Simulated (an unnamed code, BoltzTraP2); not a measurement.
# MnI2: band edges, effective masses and transport

How do electrons and holes move in MnI2? Find the band edges, their curvature and the transport coefficients against doping.

Program: the unnamed code. Level of theory: DFT PBEsol, scalar-relativistic, plane waves, PAW. Results are calculated unless marked as measured.

The database entry behind the starting cell has ideal inner coordinates that were not refined, so it need not match the best structure at ambient conditions.

### 1. The starting structure

It takes space group P-3m1 (No. 164, trigonal). The conventional cell has a = 4.160 Å, b = 4.160 Å, c = 6.820 Å, α = 90.00°, β = 90.00°, γ = 120.00°. Nearest to Mn lie 6 I at 2.95 Å. I has 3 Mn at 2.95 Å nearest. Farther neighbours and most contacts between anions are not listed.

Coordinates:

```cif
data_structure
_symmetry_space_group_name_H-M 'P 1'
_symmetry_Int_Tables_number 1
_cell_length_a 4.1600
_cell_length_b 4.1600
_cell_length_c 6.8200
_cell_angle_alpha 90.000
_cell_angle_beta 90.000
_cell_angle_gamma 120.000
_cell_volume 102.21
loop_
_atom_site_label
_atom_site_type_symbol
_atom_site_fract_x
_atom_site_fract_y
_atom_site_fract_z
_atom_site_occupancy
Mn1 Mn 0.00000 0.00000 0.00000 1
I2 I 0.33333 0.66667 0.25000 1
I3 I 0.66667 0.33333 0.75000 1
```

### 2. A first look on a coarse mesh

A coarse mesh with broad smearing shows cheaply whether there is a gap and how far the cell is from rest, and whether the moments survive. The later settings follow from it.

The input, input.yaml:

```yaml
crystal:
  lattice:
    - [4.16, 0.0, 0.0]
    - [-2.08, 3.602666, 0.0]
    - [0.0, 0.0, 6.82]
  atoms:
    - { symbol: Mn, position: [0.0, 0.0, 0.0], spin: 4.0 }
    - { symbol: I, position: [0.333333, 0.666667, 0.25] }
    - { symbol: I, position: [0.666667, 0.333333, 0.75] }
kpoints:
  mp_grid: { grid: [6, 6, 4] }
hamiltonian:
  xc: pbesol
scf:
  occupations: { method: gaussian, width: 0.05 }
output:
  forces: true
  stress: true
  eigenvalues: true
  populations: true
magnetization:
  spin_polarized: true
```

On the command line:

```
> dft run input.yaml --threads 2 --pin off --max-ram 5120MiB --backend cpu --events-out ev --progress --plain --runs-dir out
```

Numbers of over 12 decimals in the logs are rounded to 6 here.

Log:

```text
Warning: the atoms were moved onto the symmetric positions of the space group found under crystal.symmetry.tolerance 1.0e-5 (fractional; no operation is sought that the atoms, as they stand in a round, miss by more than twice it, and no atom is moved by as much as it), and the run uses the moved positions. Before a round's move an operation carried an atom to 4.16e-6 Å from where it should land, the largest such dist [...]
Engine: dft, x86_64-unknown-linux-gnu
Pseudopotentials: kind: paw
Pseudopotential: Mn, paw, valence charge 15, recommended cutoff 420 eV (normal), Mn.paw
Pseudopotential: I, paw, valence charge 17, recommended cutoff 420 eV (normal), I.paw
Functional definition: PBEsol
  exchange = pbesol_x
  correlation = pbesol_c
Crystal: 3 atoms, lattice volume = 102.212 Å³
Basis set: ecut = 420 eV, 1973 PW (Γ), exchange–correlation on 60×60×96 points (8 copies of the dense FFT grid, shifted against one another)
Bands: 32, of which v1, the nominal top of the filled ones, is band 25 counted from 1 (24 counted from 0)
Symmetry: 12 space group operations
Space group: P-3m1 (ITA 164), of the structure as read, at distance tolerance 4.7e-5 Å
Magnetic group: BNS 164.85 (UNI 1315), of the structure as read, at distance tolerance 4.7e-5 Å
k-points: 24 of 144
Non-local potential: Mn, projectors of the file, l = 0: 3, l = 1: 2, l = 2: 3, l = 3: 1
Non-local potential: I, projectors of the file, l = 0: 2, l = 1: 2, l = 2: 2, l = 3: 2
PAW form: soft (Blöchl's): semilocal exchange-correlation on the pseudo side does not see the compensation charge
PAW frozen core: Mn, regenerated for the run's functional, and the local potential with it (the file was generated under x = pbe(κ = 0.804, μ = 0.219515), c = pbe(β = 0.066725))
PAW frozen core: I, regenerated for the run's functional, and the local potential with it (the file was generated under x = pbe(κ = 0.804, μ = 0.219515), c = pbe(β = 0.066725))
PAW one-centre angular grid: Mn, 590 points (default); XC on 64 Gauss nodes
PAW one-centre angular grid: I, 590 points (default); XC on 64 Gauss nodes
Initial density: superposition of atomic densities (chi_scale 0.1, normalization cell, long waves kept (reshape's long-wave potential 0.12 eV rms))
Starting moments: Σ|m| = 4 μB on 1 of 3 sites
Initial wavefunctions: pseudopotential atomic-orbital guess
Functional: x = pbesol(κ = 0.804, μ = 0.123457), c = pbesol(β = 0.046)
SCF iter   1: F=—  HF=-18735.166370 eV  |F-HF|=—  |Δ(HF+E_count)|=         —  Δρ=6.08e-2 (↑6.08e-2 ↓3.26e-2)  dr2=1.47e1  dr2_m=2.94e-1  M=4.526 μB ∫|m|=4.527 μB  β_m=0.30  ethr=3.10e-3  ⟨swp⟩=7.3  Hψ=6741  notcnv=0
Mixer restart at iter 1: flushing history
preconditioner: auto → Kerker (q_TF=auto, 2.414 Å⁻¹)  [metal: Δε(μ)=0.022 eV  Ē_g=8.220 eV  σ=0.050 eV  W_gap=0.24  n_scr=22 (ndim 8)  ℏωp=16.8 eV  f_vac=0.076  D(μ)=3.37/eV (n_scr^D=22)]
spin=Collinear: Kerker preconditioning applied to the charge; magnetization (m = ρ↑ − ρ↓) channel mixes plain (no charge-response kernel on spin).
SCF iter   2: F=—  HF=-18734.868986 eV  |F-HF|=—  |Δ(HF+E_count)|=   2.97e-1  Δρ=3.25e-2 (↑3.25e-2 ↓1.65e-2)  dr2=3.63e0  dr2_m=3.54e-1  M=5.000 μB ∫|m|=5.000 μB  β_m=0.40  ethr=3.10e-3  ⟨swp⟩=3.3  Hψ=3497  notcnv=0  defer=135
preconditioner: auto → Resta (q_TF=auto, 2.414 Å⁻¹)  ε∞=5.0  [insulator: Δε(μ)=0.187 eV  Ē_g=8.457 eV  σ=0.050 eV  W_gap=0.99  n_scr=22 (ndim 8)  ℏωp=16.8 eV  f_vac=0.068  D(μ)=0.02/eV (n_scr^D=0)  ε∞_Penn≈5.0]
spin=Collinear: Resta preconditioning applied to the charge; magnetization (m = ρ↑ − ρ↓) channel mixes plain (no charge-response kernel on spin).
SCF iter   3: F=—  HF=-18734.397098 eV  |F-HF|=—  |Δ(HF+E_count)|=   4.72e-1  Δρ=1.27e-2 (↑1.27e-2 ↓9.04e-3)  dr2=6.19e-1  dr2_m=7.62e-2  M=5.000 μB ∫|m|=5.000 μB  β_m=0.52  ethr=3.10e-3  ⟨swp⟩=3.0  Hψ=2261  notcnv=0  defer=139
SCF iter   4: F=—  HF=-18734.242425 eV  |F-HF|=—  |Δ(HF+E_count)|=   1.55e-1  Δρ=4.58e-3 (↑1.81e-3 ↓4.58e-3)  dr2=2.88e-2  dr2_m=3.35e-3  M=5.000 μB ∫|m|=5.000 μB  β_m=0.73  ethr=1.26e-3  ⟨swp⟩=3.1  Hψ=2276  notcnv=0  defer=139
SCF iter   5: F=—  HF=-18734.273492 eV  |F-HF|=—  |Δ(HF+E_count)|=         —  Δρ=2.62e-3 (↑5.93e-4 ↓2.62e-3)  dr2=1.16e-2  dr2_m=1.21e-3  M=5.000 μB ∫|m|=5.000 μB  β_m=0.73  ethr=5.88e-5  ⟨swp⟩=2.2  Hψ=2448  notcnv=0  defer=138
Mixer restart at iter 5: flushing history
SCF iter   6: F=—  HF=-18734.275652 eV  |F-HF|=—  |Δ(HF+E_count)|=   2.16e-3  Δρ=1.87e-3 (↑1.87e-3 ↓4.57e-4)  dr2=1.89e-3  dr2_m=9.82e-4  M=5.000 μB ∫|m|=5.000 μB  β_m=0.71  ethr=2.36e-5  ⟨swp⟩=2.2  Hψ=2921  notcnv=0  defer=138
SCF iter   7: F=—  HF=-18734.274640 eV  |F-HF|=—  |Δ(HF+E_count)|=   1.01e-3  Δρ=5.30e-4 (↑2.64e-4 ↓5.30e-4)  dr2=7.57e-4  dr2_m=2.45e-5  M=5.000 μB ∫|m|=5.000 μB  β_m=0.71  ethr=3.87e-6  ⟨swp⟩=2.0  Hψ=3005  notcnv=0  defer=138
SCF iter   8: F=—  HF=-18734.274665 eV  |F-HF|=—  |Δ(HF+E_count)|=   2.46e-5  Δρ=1.51e-4 (↑9.20e-5 ↓1.51e-4)  dr2=9.60e-5  dr2_m=2.41e-6  M=5.000 μB ∫|m|=5.000 μB  β_m=0.86  ethr=1.55e-6  ⟨swp⟩=1.6  Hψ=1796  notcnv=0  defer=138
SCF iter   9: F=—  HF=-18734.274734 eV  |F-HF|=—  |Δ(HF+E_count)|=   6.85e-5  Δρ=1.03e-4 (↑4.92e-5 ↓1.03e-4)  dr2=2.98e-5  dr2_m=1.14e-6  M=5.000 μB ∫|m|=5.000 μB  β_m=0.93  ethr=1.96e-7  ⟨swp⟩=2.0  Hψ=1981  notcnv=0  defer=138
SCF iter  10: F=—  HF=-18734.274751 eV  |F-HF|=—  |Δ(HF+E_count)|=   1.74e-5  Δρ=2.83e-5 (↑1.59e-5 ↓2.83e-5)  dr2=2.56e-6  dr2_m=5.96e-8  M=5.000 μB ∫|m|=5.000 μB  β_m=0.91  ethr=6.08e-8  ⟨swp⟩=2.0  Hψ=1959  notcnv=0  defer=138
SCF iter  11: F=—  HF=-18734.274752 eV  |F-HF|=—  |Δ(HF+E_count)|=   1.30e-6  Δρ=3.80e-6 (↑3.80e-6 ↓3.03e-6)  dr2=7.09e-8  dr2_m=5.61e-10  M=5.000 μB ∫|m|=5.000 μB  β_m=0.96  ethr=5.22e-9  ⟨swp⟩=2.0  Hψ=2051  notcnv=0  defer=138
SCF iter  12: F=-18734.274752 eV  HF=-18734.274752 eV  |F-HF|=8.65e-9  |Δ(HF+E_count)|=   1.69e-7  Δρ=9.71e-7 (↑9.71e-7 ↓8.10e-7)  dr2=5.62e-9  dr2_m=4.32e-11  M=5.000 μB ∫|m|=5.000 μB  ethr=1.45e-10  ⟨swp⟩=10.7  Hψ=7841  notcnv=0
SCF 1 converged in 12 iterations: F = -18734.274752 eV  dr2 = 5.62e-9
  greatest PAW one-centre occupation: 1.003 electrons in one spin orbital (limit 2), on the Mn atom at site 0 (counted from 0), in its partial waves of l = 1
SCF converged after 12 iterations
Magnetization: 5.0000 μB (27.0000 up, 22.0000 down)
Absolute magnetization: 5.0004 μB (∫|ρ↑−ρ↓|, with the PAW one-centre terms)
Spin contamination: 0.0112 ħ² per cell (⟨S²⟩ above its minimum at these occupations)
Per-site moments (μB) at R_I (Å): [(4.486169, 1.214990), (0.098427, 1.214990), (0.098427, 1.214990)]
Free energy (F): -18734.274752 eV
Harris-Foulkes:  -18734.274752 eV  (|F-HF|=8.65e-9)
Internal energy: -18734.274752 eV  (E = F + TS)
E sigma→0 (E₀):  -18734.274752 eV
Fermi energy:    6.964436 eV
--- Per-component energies (eV) ---
  E_band       = -1109.588575
  E_kinetic    = 674.947638
  E_local      = -6847.310878  (includes V_loc(G=0)·N_el)
  E_nonlocal   = 77.481534
  E_hartree    = 3262.181060
  E_xc         = -362.169935
  E_vxc        = -395.251770  (∫ρ·V_xc dr)
  E_paw        = -10751.465728  (= ΣΔE_a)
  E_vpaw       = -1143.817457  (= ΣTr[D̂ρ^β])
  E_aug_tail   = -0.000011  (compensation charges beyond the density's cutoff)
  E_ewald      = -4788.932367
  E_core_change = 0.993934  (= ΣΔE_core)
  E_smearing   = -0.000000  (= −TS)
  E_closure    = 0.000000  (closes the sum)
  Σ components = -18734.274752   (vs F -18734.274752, Δ=0.00e0)
--- Forces (eV/Å), atoms counted from 1 ---
  atom   1  Mn     0.00000000    -0.00000000     0.00000000
  atom   2  I      0.00000000     0.00000000    -0.53274543
  atom   3  I     -0.00000000     0.00000000     0.53274543
  max |Σ_I F_I| component: 1.16e-18 eV/Å
--- Stress (GPa, compression-positive) ---
       -2.495138       0.000000       0.000000
        0.000000      -2.495138       0.000000
        0.000000       0.000000      -2.473420
  P = ⅓ Tr σ = -2.4879 GPa (-24.879 kbar)
--- Band table (eV; the first three rows and the last of 48) ---
  k-point 0 ↑: bands = [... 21 lower, 4.0184, 5.5351, 5.5351, 5.5968, 6.2614, 6.2614, 8.9633, 10.3043, ... 3 higher]
  k-point 1 ↑: bands = [... 21 lower, 4.0155, 4.9011, 5.4610, 5.4610, 6.3433, 6.3433, 9.6198, 10.3762, ... 3 higher]
  k-point 2 ↑: bands = [... 21 lower, 3.9798, 4.1966, 5.3978, 5.3978, 6.4146, 6.4146, 10.2786, 10.3889, ... 3 higher]
  k-point 23 ↓: bands = [... 21 lower, 4.7478, 8.0360, 8.1361, 8.1361, 8.7728, 8.7728, 11.3401, 11.7985, ... 3 higher]
--- Löwdin populations: 3 sites ---
  site symbol       q [e]    m [muB]
     0     Mn     14.0228     4.6352
     1      I     17.3900     0.1640
     2      I     17.3900     0.1640
  spilling = 0.004026 (of n_electrons = 49.000000)
```

It took 2.1 s on 2 threads of AMD EPYC 9R45, shared host; peak memory 0.51 GiB.

Numbers from this step:

```
free energy                         : -18734.2748 eV
magnetization                       : 5.000 μB
absolute magnetization              : 5.000 μB
site moments                        : 4.486, 0.09843, 0.09843 μB
pressure                            : -2.488 GPa
energy per atom                     : -6244.7583 eV
volume per atom                     : 34.07 Å³
gap by spin                         : 2.518, 1.791 eV
VBM k                               : 0, 0, -0.5
CBM k                               : 0, -0.5, 0
gap on the ground-state mesh        : 1.101 eV
direct gap on the ground-state mesh : 1.244 eV
```

Site moment by atom:

```
atom  site moment (μB)
 Mn1              4.49
  I2              0.10
  I3              0.10
```

Force by atom:

```
atom  x (eV/Å)  y (eV/Å)  z (eV/Å)   size
 Mn1     0.000     0.000     0.000  0.000
  I2     0.000     0.000    -0.533  0.533
  I3     0.000     0.000     0.533  0.533
```

The cell starts stretched (-2.5 GPa), and the mesh shows a gap of 1.10 eV.

(Continued in part 2 of 5.)

[Launcher and loader lines and one remark on files are left out of these logs.]

[Logs are printed without paths, hosts, clocks, repeated set-up lines and the standing remarks that a program may print on its own settings, such as how far it seeks lower states.]

[Hosts, paths, dates, database ids (printed as entryN), source tags and the programs' standing remarks are cut or masked in the printed files.]
